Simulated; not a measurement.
# V_Si (−1) in a 54-atom cell of SiC (F-43m), part 2 of 2

Aim: the structure, spin and electronic states of V_Si in SiC (F-43m) with charge −1. The model is a cell of 54 host atoms with 1 Si taken out.

Plane-wave PAW DFT, r2SCAN; relaxation and single points of a defect supercell at fixed charge in a uniform background.

So far: The structure; Relaxing the atoms, r2SCAN.

## Step 3: Single point on the relaxed structure

Level of this step: plane-wave PAW DFT, r2SCAN; single point of a charged defect supercell on the structure relaxed with r2SCAN; PAW set soft_1.

This run also reports how far each state near the gap is spread, and the spin density at the nuclei.

Input file qm1_M1.point/input.yaml:

```yaml
crystal:
  checkpoint: "../qm1_M1.relax.run"
  host: checkpoint
total_charge: -1
basis:
  ecutwfc: 500
  xc_grid: 2
hamiltonian:
  xc: r2scan
  pseudopotentials: { kind: paw, paw: { folder: soft_1 } }
kpoints:
  mp_grid: { grid: [2, 2, 2], shift: [0.5, 0.5, 0.5] }
magnetization:
  spin_polarized: true
  initial_magnetization: 1
  spin_locking: { lock_magnetization: hard }
scf:
  occupations: { method: fixed }
  max_iter: 80
output:
  forces: true
  eigenvalues: true
  charged_corrections:
    epsilon: 7.06
    static_epsilon: 10.43
    defect_position: [0.333333, 0.666667, 0.666667]
  eigenstates: { localisation: true }
  populations: true
  efg: {}
checkpoint:
  read: "../qm1_M1.relax.run"
  write: "../qm1_M1.point.run"
  compress: false
  write_wavefunctions: false
  write_every: 100000
```

Command:

```sh
$ dft run input.yaml --threads 8 --pin off --max-ram 15073MiB --backend cpu --events-out ev --progress --plain --runs-dir out
```

Numbers of over 12 decimals in the logs are rounded to 6 here.

Log:

```text
[...]
crystal.checkpoint: the structure is that of <dir>, a `relax` run, at its step 5: its result, under r2scan at a charge of -1 e; 53 atoms read, 0 with a starting moment; crystal.structure_sha256 for this input is
[...]
Crystal: 53 atoms, lattice volume = 509.401 Å³
Basis set: ecut = 500 eV, 12939 PW (Γ), exchange–correlation on 144×144×144 points (8 copies of the dense FFT grid, shifted against one another)
Bands: 160, of which v1, the nominal top of the filled ones, is band 107 counted from 1 (106 counted from 0)
Symmetry: 1 space group operations
[...]
k-points: 4 of 8 (time reversal used)
[...]
Stability of the state it starts from, as read at its close in the collinear treatment: not read, because the mixer in use, unlike msr1, does not test its closes by its own steps (another_mixer); its run was given moments
Starting moments: Σ|m| = 1 μB on 53 of 53 sites; this step starts from the density that it was given
[...]
SCF iter   1: F=—  HF=-23404.733431 eV  |F-HF|=—  |Δ(HF+E_count)|=         —  Δρ=1.18e-6 (↑1.10e-6 ↓1.18e-6)  dr2=2.01e-8  dr2_τ=1.18e-10  dr2_m=1.05e-10  M=1.000 μB ∫|m|=2.736 μB  β_m=1.20  ethr=2.99e-11  ⟨swp⟩=3.2  Hψ=2988  notcnv=0
[...]
SCF iter   2: F=-23404.733431 eV  HF=-23404.733431 eV  |F-HF|=6.20e-9  |Δ(HF+E_count)|=   5.26e-9  Δρ=8.73e-7 (↑8.31e-7 ↓8.73e-7)  dr2=1.11e-8  dr2_τ=6.53e-11  dr2_m=2.51e-11  M=1.000 μB ∫|m|=2.736 μB  ethr=9.46e-12  ⟨swp⟩=3.0  Hψ=2316  notcnv=0
SCF 1 converged in 2 iterations: F = -23404.733431 eV  dr2 = 1.11e-8
[...]
this state was not tested for a lower state beside it, because the mixer in use, unlike msr1, does not test its closes by its own steps (another_mixer; see scf.mixing.algorithm and scf.lower_state_search)
SCF converged after 2 iterations
Magnetization: 1.0000 μB (107.0000 up, 106.0000 down)
Absolute magnetization: 2.7441 μB (∫|ρ↑−ρ↓|, with the PAW one-centre terms)
[...]
Per-site moments (μB) at R_I (Å): [(1.5305980852905191e-6, 0.754343), (-0.00185351, 0.755869), (-7.159907417983102e-6, 0.754327), [... 50 left out ...]
Free energy (F): -23404.733431 eV
[...]
Internal energy: -23404.733431 eV  (E = F + TS)
E sigma→0 (E₀):  -23404.733431 eV
Fermi energy:    10.998572 (↑ 10.792461, ↓ 10.998572) eV
[...]
--- Forces (eV/Å), atoms counted from 1 ---
  atom   1  Si    -0.00271795     0.00387292     0.00312049
  atom   2  C     -0.00351848     0.00063172     0.00296055
  [... 15 atoms left out ...]
  atom  18  C     -0.00096845    -0.00080857     0.00453863
  [... 10 atoms left out ...]
  atom  29  Si    -0.00126987    -0.00434120    -0.00261518
  atom  30  C     -0.00526967     0.00043068    -0.00095979
  atom  31  Si    -0.00211475    -0.00075086     0.00022087
  [... 1 atom left out ...]
  atom  33  Si     0.00048341    -0.00115276    -0.00456026
  atom  34  C     -0.00284647    -0.00087522     0.00184627
  atom  35  C     -0.00157618     0.00021301    -0.00382442
  [... 10 atoms left out ...]
  atom  46  Si    -0.00076020    -0.00105385     0.00390824
  [... 3 atoms left out ...]
  atom  50  Si    -0.00075132     0.00293224     0.00384964
  [... 1 atom left out ...]
  atom  52  Si     0.00275756    -0.00393155    -0.00045830
  [... 1 atom left out ...]
  max |Σ_I F_I| component: 4.22e-3 eV/Å
--- PAW observables at the nuclei: V_zz in 10²¹ V/m², potentials from the cell's mean, atoms counted from 1 ---
  [... 34 lines on atoms farther from the defect left out ...]
  atom  18  C  V_zz =    +3.862710   η = 0.0013   by run symmetry: allowed
            electrostatic potential = -419.716138 V   contact ρ = 867.117322 e/Å³   contact ρ_s (e/Å³): all electrons -0.982353, valence -1.413200
  [... 20 lines on atoms farther from the defect left out ...]
  atom  29  Si V_zz =    -1.549404   η = 0.3116   by run symmetry: allowed
[...]
atom  30  C  V_zz =    +2.654661   η = 0.0195   by run symmetry: allowed
[...]
atom  31  Si V_zz =    -1.738663   η = 0.3277   by run symmetry: allowed
[...]
atom  33  Si V_zz =    -1.546353   η = 0.3090   by run symmetry: allowed
[...]
atom  34  C  V_zz =    +2.656304   η = 0.0195   by run symmetry: allowed
[...]
atom  35  C  V_zz =    +2.553232   η = 0.0189   by run symmetry: allowed
[...]
atom  46  Si V_zz =    -1.804522   η = 0.4045   by run symmetry: allowed
[...]
atom  50  Si V_zz =    -1.806784   η = 0.4082   by run symmetry: allowed
[...]
atom  52  Si V_zz =    -1.900026   η = 0.3958   by run symmetry: allowed
[...]
--- Charged-cell corrections in eV (Makov–Payne, q = -1.000 e, ε = 7.060 of the electrons, 10.430 with the ions) ---
[...]
E_corr1          = +0.368811  (monopole, q²α_M/2εL)
  F Makov-Payne    = n/a  (the rows are of the electrons' constant alone; dft place-levels tells what screens the charge)
[...]
--- Band table (eV; the first three rows and the last of 8) ---
[...]
[... further k-points left out ...]
--- Löwdin populations: 53 sites ---
  site symbol       q [e]    m [muB]
     0     Si      2.8970    -0.0001
     1      C      5.0327    -0.0031
  [... 15 atoms left out ...]
    17      C      4.7917    -0.6980
  [... 10 atoms left out ...]
    28     Si      2.9077    -0.0131
    29      C      4.8700     0.5466
    30     Si      2.9079    -0.0113
  [... 1 atom left out ...]
    32     Si      2.9077    -0.0131
    33      C      4.8699     0.5471
    34      C      4.8841     0.4952
  [... 10 atoms left out ...]
    45     Si      2.9071    -0.0225
  [... 3 atoms left out ...]
    49     Si      2.9072    -0.0226
  [... 1 atom left out ...]
    51     Si      2.9057    -0.0205
  [... 1 atom left out ...]
  spilling = 0.010993 (of n_electrons = 213.000000)
```

It took 43 s on 8 threads of Arm Neoverse N1, shared host; peak memory 3.8 GiB; 5.3 min of CPU time.

From eigenstates.tsv, first k-point; energies on the run's zero. The participation number counts the atoms that a state is spread over, of 53; bands count from 0.

```tsv
spin	band	energy (eV)	occupation	participation	largest share on	share
down	100	9.299	1.00	36.3	C41	0.04
down	101	9.456	1.00	33.3	C35	0.07
down	102	9.463	1.00	34.4	C35	0.06
down	103	9.886	1.00	35.8	C26	0.05
down	104	9.903	1.00	36.0	C47	0.04
down	105	10.999	1.00	7.8	C18	0.28
down	106	11.847	0.00	6.6	C35	0.33
down	107	12.287	0.00	5.1	C34	0.31
down	108	13.175	0.00	47.9	Si9	0.03
down	109	13.190	0.00	48.2	Si9	0.03
down	110	13.216	0.00	47.6	C35	0.03
up	101	9.414	1.00	33.3	C35	0.05
up	102	9.425	1.00	34.8	C35	0.05
up	103	9.832	1.00	34.9	C10	0.05
up	104	9.880	1.00	36.3	C37	0.04
up	105	10.460	1.00	5.1	C35	0.41
up	106	10.793	1.00	5.9	C30	0.28
up	107	12.109	0.00	3.6	C18	0.51
up	108	13.158	0.00	48.1	Si40	0.03
up	109	13.175	0.00	47.9	Si9	0.03
up	110	13.185	0.00	48.4	Si27	0.03
up	111	13.994	0.00	46.1	Si19	0.04
```

Under r2SCAN at the first k-point of a 2×2×2 shifted mesh, the highest filled state is spin down, spread over 8 of 53 atoms, and the lowest empty one, 0.85 eV above it, is spin down, spread over 7 of 53 atoms.

Löwdin populations of the atoms near the centre, and their excess over far atoms of the same element, which can also hold differences between inequivalent host sites (the log counts sites from 0):

```tsv
atom	distance from the centre (Å)	electrons	excess
C30	1.88	4.870	-0.157
C34	1.88	4.870	-0.158
C35	1.88	4.884	-0.143
C18	1.95	4.792	-0.236
Si46	2.95	2.907	0.007
Si50	2.95	2.907	0.007
Si29	2.95	2.908	0.007
Si33	2.95	2.908	0.007
```

The largest moments in the atoms' spheres: C18 -0.35, C34 0.28, C30 0.28, C35 0.26, C24 0.05, C32 0.05 μB.

From the caveats of place-levels on the r2SCAN run of this state at a 2×2×2 shifted mesh, each cut to its opening words:

- charge −1 (1 μB): it parts from the run at its places by a charge that spreads by about 1.4 Å along one vector (1.3 Å or more is wide), by its potential at epsilon 7.06, taken [...]
- charge −1 (1 μB): flagged: stability check not made

## Step 4: Results

```yaml
charge: −1
total_moment: 1.00 μB, locked in the input
energy_over_the_lowest_state_of_this_charge_uncorrected: 0.06 eV
energy_gained_in_the_first_finished_relaxation_of_this_state_as_set_up: 2.51 eV, from the randomly displaced start
largest_displacement_from_the_ideal_sites: 0.12 Å
atoms_nearest_to_the_centre: C 1.88, C 1.88, C 1.88, C 1.95, Si 2.95, Si 2.95, Si 2.95, Si 2.95, Si 2.96, Si 2.96, Si 2.96, Si 2.96, Si 2.96, Si 2.98 Å
correction_by_place_levels_image_charge_and_alignment_r2scan: 0.68 eV
highest_filled_state_at_the_first_k_point: spin down, spread over 8 of 53 atoms
lowest_empty_state_at_the_first_k_point: 0.85 eV above it, spin down, spread over 7 of 53 atoms
```

**Reading.** With three holes on this vacancy, spin 3/2 (3 μB) is the likely ground state, so this state at a lower moment may be an excited one. place-levels (r2SCAN) holds charge −1 at 3 μB (lowest) and 1 μB (0.07 eV over the lowest), and puts (0/−1) at 0.85 eV and (−1/−2) at 1.75 eV (with band filling) above the valence top, with a gap of 1.64 eV. At charge −1 the cell relaxes by 2.51 eV from its start (a figure that depends in part on that start) in its first finished relaxation; after the last one (r2SCAN) atoms stand up to 0.12 Å from the ideal sites; at the first k-point the highest filled state is spread over 8 of 53 atoms and the lowest empty one lies 0.85 eV above it. Another run of this charge, with another spin or start, lies 0.06 eV lower under r2SCAN at a 2×2×2 shifted mesh, a margin that sampling or further relaxation can turn. The energy fell by 2.508 eV from the randomly displaced start; against the sites as typed, C18 ends farthest off, by 0.12 Å, once the mean shift is taken out. What this leaves open: the images are only 9.0 Å apart; r2SCAN makes the gap too small and tends to spread out bound carriers.

[Logs are printed without paths, hosts, clocks, repeated set-up lines and the standing remarks that a program may print on its own settings, such as how far it seeks lower states.]

[Hosts, paths, dates, database ids (printed as entryN), source tags and the programs' standing remarks are cut or masked in the printed files.]

[A defect's name tells the site on which it was built; relaxed atoms can leave that site.]

[For some hosts the program warned that the k-mesh of the response run may be too coarse for force constants and the static dielectric constant; such warnings are not shown here.]
